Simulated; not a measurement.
## In in place of Cd at several sites of amorphous Zn12Cd27Se39 (78 atoms)

At which site of amorphous Zn12Cd27Se39 (78 atoms) does In in place of Cd cost least, and what about the site decides it?

Method: Kohn-Sham DFT, PBE, PAW (set soft_2), plane waves.

### Step 1. Set-up

The cell holds 78 atoms: 12 Zn, 27 Cd and 39 Se. Cell: a = 12.774 Å, b = 12.774 Å, c = 12.774 Å, α = 90.0°, β = 90.0°, γ = 90.0°. 78 atoms (12 Zn, 27 Cd, 39 Se) placed at random at 5.5 g/cm³, melted at 2500 K for 10 ps at fixed volume with the Stillinger-Weber II-VI potential (Zhou et al., Phys. Rev. B 88, 085309 (2013)). Quenched from 2500 K to 100 K at 50 K/ps and fixed volume, held 5 ps.

Limits known from the start: The quench rate of 50 K/ps is orders of magnitude faster than experiment, which tends to freeze in extra defects. The network of bonds at the start is that of the classical potential that made the cell, and needn't be the one that DFT or experiment would give. The Brillouin zone is sampled at Γ only, in a cell whose shortest periodic width is 13 Å.

### Step 2. Single point at the start

A single point comes first, to see the forces before anything moves.

File input.yaml:

```yaml
crystal:
  lattice:
    - [12.7745, 0.0, 0.0]
    - [0.0, 12.7745, 0.0]
    - [0.0, 0.0, 12.7745]
  atoms:
    - { symbol: Zn, position: [0.70353, 0.74701, 0.35747] }
    - { symbol: Zn, position: [0.53424, 0.34854, 0.87512] }
    - { symbol: Zn, position: [0.76329, 0.10207, 0.79228] }
    - { symbol: Zn, position: [0.5452, 0.06175, 0.2956] }
    - { symbol: Zn, position: [0.1958, 0.44164, 0.63768] }
    - { symbol: Zn, position: [0.01124, 0.30464, 0.89336] }
    - { symbol: Zn, position: [0.80886, 0.03765, 0.43263] }
    - { symbol: Zn, position: [0.51068, 0.04335, 0.974] }
    - { symbol: Zn, position: [0.45455, 0.81797, 0.18968] }
    - { symbol: Zn, position: [0.40175, 0.29305, 0.15046] }
    - { symbol: Zn, position: [0.2095, 0.45838, 0.30474] }
    - { symbol: Zn, position: [0.02008, 0.97, 0.87185] }
    - { symbol: Cd, position: [0.54951, 0.4241, 0.36484] }
    - { symbol: Cd, position: [0.5259, 0.71249, 0.88419] }
    - { symbol: Cd, position: [0.75435, 0.89262, 0.08509] }
    - { symbol: Cd, position: [0.32139, 0.1807, 0.4521] }
    - { symbol: Cd, position: [0.78271, 0.79497, 0.75022] }
    - { symbol: Cd, position: [0.86046, 0.51804, 0.52782] }
    - { symbol: Cd, position: [0.7353, 0.24437, 0.08165] }
    - { symbol: Cd, position: [0.20087, 0.08599, 0.1433] }
    - { symbol: Cd, position: [0.37091, 0.70802, 0.44321] }
    - { symbol: Cd, position: [0.26721, 0.1935, 0.85004] }
    - { symbol: Cd, position: [0.40866, 0.6247, 0.14384] }
    - { symbol: Cd, position: [0.53528, 0.92289, 0.57916] }
    - { symbol: Cd, position: [0.62214, 0.55763, 0.11348] }
    - { symbol: Cd, position: [0.11576, 0.98268, 0.35215] }
    - { symbol: Cd, position: [0.23825, 0.7112, 0.71876] }
    - { symbol: Cd, position: [0.01711, 0.25709, 0.29192] }
    - { symbol: Cd, position: [0.0623, 0.15632, 0.62382] }
    - { symbol: Cd, position: [0.79506, 0.5067, 0.83265] }
    - { symbol: Cd, position: [0.62119, 0.24664, 0.58578] }
    - { symbol: Cd, position: [0.1347, 0.74514, 0.22138] }
    - { symbol: Cd, position: [0.03168, 0.64408, 0.82106] }
    - { symbol: Cd, position: [0.92269, 0.5285, 0.14555] }
    - { symbol: Cd, position: [0.2582, 0.85767, 0.96503] }
    - { symbol: Cd, position: [0.0151, 0.81776, 0.54759] }
    - { symbol: Cd, position: [0.25098, 0.50847, 0.97088] }
    - { symbol: Cd, position: [0.29036, 0.92793, 0.66664] }
    - { symbol: Cd, position: [0.56598, 0.56696, 0.63273] }
    - { symbol: Se, position: [0.77749, 0.69364, 0.1735] }
    - { symbol: Se, position: [0.86714, 0.85389, 0.40262] }
    - { symbol: Se, position: [0.30804, 0.969, 0.45776] }
    - { symbol: Se, position: [0.2748, 0.88078, 0.1573] }
    - { symbol: Se, position: [0.36883, 0.33402, 0.96659] }
    - { symbol: Se, position: [0.54192, 0.86241, 0.36649] }
    - { symbol: Se, position: [0.59232, 0.76113, 0.7032] }
    - { symbol: Se, position: [0.34611, 0.57802, 0.60492] }
    - { symbol: Se, position: [0.5564, 0.86681, 0.02985] }
    - { symbol: Se, position: [0.73315, 0.04595, 0.23801] }
    - { symbol: Se, position: [0.25441, 0.26155, 0.64605] }
    - { symbol: Se, position: [0.77341, 0.38963, 0.66016] }
    - { symbol: Se, position: [0.90409, 0.42846, 0.32218] }
    - { symbol: Se, position: [0.92191, 0.67709, 0.65558] }
    - { symbol: Se, position: [0.93912, 0.14575, 0.14199] }
    - { symbol: Se, position: [0.13141, 0.55142, 0.148] }
    - { symbol: Se, position: [0.4386, 0.10724, 0.14277] }
    - { symbol: Se, position: [0.48537, 0.3645, 0.69122] }
    - { symbol: Se, position: [0.09772, 0.13017, 0.95346] }
    - { symbol: Se, position: [0.91096, 0.22332, 0.74716] }
    - { symbol: Se, position: [0.32798, 0.68284, 0.89391] }
    - { symbol: Se, position: [0.98379, 0.1215, 0.43736] }
    - { symbol: Se, position: [0.37938, 0.53485, 0.32499] }
    - { symbol: Se, position: [0.69302, 0.05913, 0.60645] }
    - { symbol: Se, position: [0.5172, 0.21557, 0.40947] }
    - { symbol: Se, position: [0.236, 0.26704, 0.28553] }
    - { symbol: Se, position: [0.63108, 0.18456, 0.91854] }
    - { symbol: Se, position: [0.35488, 0.0057, 0.8581] }
    - { symbol: Se, position: [0.58718, 0.36769, 0.16977] }
    - { symbol: Se, position: [0.82672, 0.94363, 0.886] }
    - { symbol: Se, position: [0.10689, 0.50105, 0.4648] }
    - { symbol: Se, position: [0.87249, 0.39001, 0.99418] }
    - { symbol: Se, position: [0.08489, 0.96262, 0.68529] }
    - { symbol: Se, position: [0.11635, 0.45819, 0.82144] }
    - { symbol: Se, position: [0.67549, 0.57349, 0.45109] }
    - { symbol: Se, position: [0.61401, 0.52368, 0.9131] }
    - { symbol: Se, position: [0.16189, 0.73083, 0.42521] }
    - { symbol: Se, position: [0.97833, 0.88968, 0.18211] }
    - { symbol: Se, position: [0.05983, 0.8024, 0.95902] }
kpoints:
  mp_grid: { grid: [1, 1, 1] }
hamiltonian:
  xc: pbe
scf:
  occupations: { method: gaussian, width: 0.05 }
output:
  forces: true
```

On the command line:

```
> dft run input.yaml --threads 4 --pin off --max-ram 8192MiB --backend cpu --events-out ev --progress --plain --runs-dir out
```

Numbers of over 12 decimals in the logs are rounded to 6 here.

Output:

```text
Engine: dft, aarch64-unknown-linux-gnu
Pseudopotentials: kind: paw
Pseudopotential: Zn, paw, valence charge 12, recommended cutoff 420 eV (normal), Zn.paw
Pseudopotential: Cd, paw, valence charge 20, recommended cutoff 420 eV (normal), Cd.paw
Pseudopotential: Se, paw, valence charge 16, recommended cutoff 420 eV (normal), Se.paw
Functional definition: PBE
  parameter kappa = 0.804
  parameter beta = 0.066725
  exchange = pbe_x(kappa = kappa, mu = beta*pi^2/3)
  correlation = pbe_c(beta = beta)
Crystal: 78 atoms, lattice volume = 2084.643 Å³
Basis set: ecut = 420 eV, 40651 PW (Γ), exchange–correlation on 180×180×180 points (8 copies of the dense FFT grid, shifted against one another)
Bands: 732, of which v1, the nominal top of the filled ones, is band 654 counted from 1 (653 counted from 0)
Symmetry: 1 space group operations
Space group: P1 (ITA 1), of the structure as read, at distance tolerance 1.3e-4 Å
k-points: 1
Non-local potential: Zn, projectors of the file, l = 0: 2, l = 1: 2, l = 2: 3, l = 3: 1
Non-local potential: Cd, projectors of the file, l = 0: 3, l = 1: 2, l = 2: 2, l = 3: 1
Non-local potential: Se, projectors of the file, l = 0: 2, l = 1: 2, l = 2: 3, l = 3: 1
PAW form: soft (Blöchl's): semilocal exchange-correlation on the pseudo side does not see the compensation charge
PAW one-centre angular grid: Zn, 590 points (default); XC on 64 Gauss nodes
PAW one-centre angular grid: Cd, 590 points (default); XC on 64 Gauss nodes
PAW one-centre angular grid: Se, 590 points (default); XC on 64 Gauss nodes
Initial density: superposition of atomic densities (neutral atoms: chi_scale 0, normalization atom), corrected by the library's trained network
Initial wavefunctions: pseudopotential atomic-orbital guess
Functional: x = pbe(κ = 0.804, μ = 0.219515), c = pbe(β = 0.066725)
SCF iter   1: F=—  HF=-476020.731194 eV  |F-HF|=—  |Δ(HF+E_count)|=         —  Δρ=3.51e-3  dr2=1.18e0  ethr=1.77e-3  ⟨swp⟩=5.0  Hψ=2388  notcnv=0  defer=19
preconditioner: auto → LDOS  [metal: Δε(μ)=0.046 eV  Ē_g=10.006 eV  σ=0.050 eV  W_gap=0.48  n_scr=586 (ndim 8)  ℏωp=21.5 eV  f_vac=0.137  D(μ)=40.80/eV (n_scr^D=250)  β→1.0]
SCF iter   2: F=—  HF=-476020.723426 eV  |F-HF|=—  |Δ(HF+E_count)|=   7.77e-3  Δρ=2.19e-3  dr2=4.70e-1  ethr=8.98e-5  ⟨swp⟩=2.0  Hψ=1191  notcnv=0  defer=71
SCF iter   3: F=—  HF=-476020.688223 eV  |F-HF|=—  |Δ(HF+E_count)|=   3.52e-2  Δρ=9.16e-4  dr2=6.74e-2  ethr=3.59e-5  ⟨swp⟩=2.0  Hψ=980  notcnv=0  defer=71
SCF iter   4: F=—  HF=-476020.684063 eV  |F-HF|=—  |Δ(HF+E_count)|=   4.16e-3  Δρ=4.57e-4  dr2=1.45e-2  ethr=5.16e-6  ⟨swp⟩=2.0  Hψ=970  notcnv=0  defer=71
SCF iter   5: F=—  HF=-476020.683281 eV  |F-HF|=—  |Δ(HF+E_count)|=   7.83e-4  Δρ=3.09e-4  dr2=5.47e-3  ethr=1.11e-6  ⟨swp⟩=2.0  Hψ=972  notcnv=0  defer=71
SCF iter   6: F=—  HF=-476020.682593 eV  |F-HF|=—  |Δ(HF+E_count)|=   6.87e-4  Δρ=2.01e-4  dr2=2.52e-3  ethr=4.19e-7  ⟨swp⟩=2.0  Hψ=839  notcnv=0  defer=71
SCF iter   7: F=—  HF=-476020.682340 eV  |F-HF|=—  |Δ(HF+E_count)|=   2.54e-4  Δρ=1.30e-4  dr2=9.77e-4  ethr=1.92e-7  ⟨swp⟩=2.0  Hψ=839  notcnv=0  defer=71
SCF iter   8: F=—  HF=-476020.682227 eV  |F-HF|=—  |Δ(HF+E_count)|=   1.12e-4  Δρ=8.02e-5  dr2=3.61e-4  ethr=7.47e-8  ⟨swp⟩=2.0  Hψ=972  notcnv=0  defer=71
SCF iter   9: F=—  HF=-476020.682160 eV  |F-HF|=—  |Δ(HF+E_count)|=   6.70e-5  Δρ=5.44e-5  dr2=1.63e-4  ethr=2.76e-8  ⟨swp⟩=2.0  Hψ=837  notcnv=0  defer=71
SCF iter  10: F=—  HF=-476020.682387 eV  |F-HF|=—  |Δ(HF+E_count)|=   2.26e-4  Δρ=3.78e-5  dr2=7.58e-5  ethr=1.24e-8  ⟨swp⟩=2.0  Hψ=839  notcnv=0  defer=71
SCF iter  11: F=—  HF=-476020.683919 eV  |F-HF|=—  |Δ(HF+E_count)|=   1.53e-3  Δρ=2.82e-5  dr2=4.19e-5  ethr=5.79e-9  ⟨swp⟩=2.0  Hψ=910  notcnv=0  defer=71
SCF iter  12: F=—  HF=-476020.683915 eV  |F-HF|=—  |Δ(HF+E_count)|=   3.63e-6  Δρ=1.82e-5  dr2=1.92e-5  ethr=3.20e-9  ⟨swp⟩=2.0  Hψ=839  notcnv=0  defer=71
SCF iter  13: F=—  HF=-476020.683914 eV  |F-HF|=—  |Δ(HF+E_count)|=   1.32e-6  Δρ=1.26e-5  dr2=9.08e-6  ethr=1.46e-9  ⟨swp⟩=2.0  Hψ=839  notcnv=0  defer=71
SCF iter  14: F=—  HF=-476020.683913 eV  |F-HF|=—  |Δ(HF+E_count)|=   4.56e-7  Δρ=9.48e-6  dr2=4.69e-6  ethr=6.94e-10  ⟨swp⟩=2.0  Hψ=839  notcnv=0  defer=71
SCF iter  15: F=—  HF=-476020.683913 eV  |F-HF|=—  |Δ(HF+E_count)|=   3.15e-7  Δρ=7.08e-6  dr2=2.46e-6  ethr=3.59e-10  ⟨swp⟩=2.0  Hψ=839  notcnv=0  defer=71
SCF iter  16: F=—  HF=-476020.683913 eV  |F-HF|=—  |Δ(HF+E_count)|=   2.91e-7  Δρ=4.51e-6  dr2=1.14e-6  ethr=1.88e-10  ⟨swp⟩=2.0  Hψ=839  notcnv=0  defer=71
SCF iter  17: F=—  HF=-476020.683913 eV  |F-HF|=—  |Δ(HF+E_count)|=   8.85e-8  Δρ=3.04e-6  dr2=5.09e-7  ethr=8.68e-11  ⟨swp⟩=2.0  Hψ=1048  notcnv=0  defer=71
SCF iter  18: F=—  HF=-476020.683913 eV  |F-HF|=—  |Δ(HF+E_count)|=   3.07e-8  Δρ=1.89e-6  dr2=2.07e-7  ethr=3.89e-11  ⟨swp⟩=2.0  Hψ=839  notcnv=0  defer=71
SCF iter  19: F=-476020.683912 eV  HF=-476020.683913 eV  |F-HF|=8.21e-8  |Δ(HF+E_count)|=   8.50e-9  Δρ=1.30e-6  dr2=9.85e-8  ethr=7.65e-12  ⟨swp⟩=3.0  Hψ=1918  notcnv=0
SCF 1 converged in 19 iterations: F = -476020.683912 eV  dr2 = 9.85e-8
  greatest PAW one-centre occupation: 1.000 electrons in one spin orbital (limit 2), on the Cd atom at site 22 (counted from 0), in its partial waves of l = 0
SCF converged after 19 iterations
Free energy (F): -476020.683912 eV
Harris-Foulkes:  -476020.683913 eV  (|F-HF|=8.21e-8)
Internal energy: -476020.620045 eV  (E = F + TS)
E sigma→0 (E₀):  -476020.651979 eV
Entropy (-TS):   -0.063867 eV (-0.819 meV/atom)
Fermi energy:    7.965089 eV
--- Per-component energies (eV) ---
  E_band       = -28768.307449
  E_kinetic    = 19805.854862
  E_local      = -227799.815901  (includes V_loc(G=0)·N_el)
  E_nonlocal   = -14951.369899
  E_hartree    = 107709.683003
  E_xc         = -10461.934685
  E_vxc        = -10408.174610  (∫ρ·V_xc dr)
  E_paw        = -206737.828914  (= ΣΔE_a)
  E_vpaw       = -10834.141261  (= ΣTr[D̂ρ^β])
  E_aug_tail   = -0.026967  (compensation charges beyond the density's cutoff)
  E_ewald      = -143585.181546
  E_smearing   = -0.063867  (= −TS)
  E_closure    = 0.000000  (closes the sum)
  Σ components = -476020.683912   (vs F -476020.683912, Δ=0.00e0)
--- Forces (eV/Å), atoms counted from 1 ---
  atom   1  Zn     0.38155329    -0.08936556    -0.24984529
  atom   2  Zn     0.12206171     0.02981571    -0.49475047
  atom   3  Zn     0.00220196     0.07270164     0.06136937
  atom   4  Zn     0.51431842    -0.04722694    -0.33184409
  atom   5  Zn    -0.01820009     0.18867468    -0.69522489
  atom   6  Zn    -0.31420169    -0.20306815    -0.01743556
  atom   7  Zn    -0.02036353    -0.40214605    -0.27459086
  atom   8  Zn    -0.15202176     0.10473379     0.01393095
  atom   9  Zn     0.29654772     0.42364399    -0.11871145
  atom  10  Zn     0.26160019    -0.13692488     0.05891840
  atom  11  Zn    -0.48511525     0.07645561     0.18838957
  atom  12  Zn    -0.07590690    -0.28093813    -0.16492108
  atom  13  Cd     0.31955883    -0.13289758     0.10438535
  atom  14  Cd     0.08190149     0.08484206     0.71217524
[...]
atom  77  Se     0.75892220    -0.37753989     0.39243525
  atom  78  Se    -0.36837304    -0.28349423    -0.12893280
  max |Σ_I F_I| component: 8.41e-5 eV/Å
```

It took 83 s on 4 threads of Arm Neoverse V1, shared host; peak memory 3.8 GiB; 5.4 min of CPU time.

The r.m.s. force at the start is 0.37 eV/Å.

(Part 1 of 3 ends here.)

[Logs are printed without paths, hosts, clocks, repeated set-up lines and the standing remarks that a program may print on its own settings, such as how far it seeks lower states.]

[Hosts, paths, dates, database ids (printed as entryN), source tags and the programs' standing remarks are cut or masked in the printed files.]
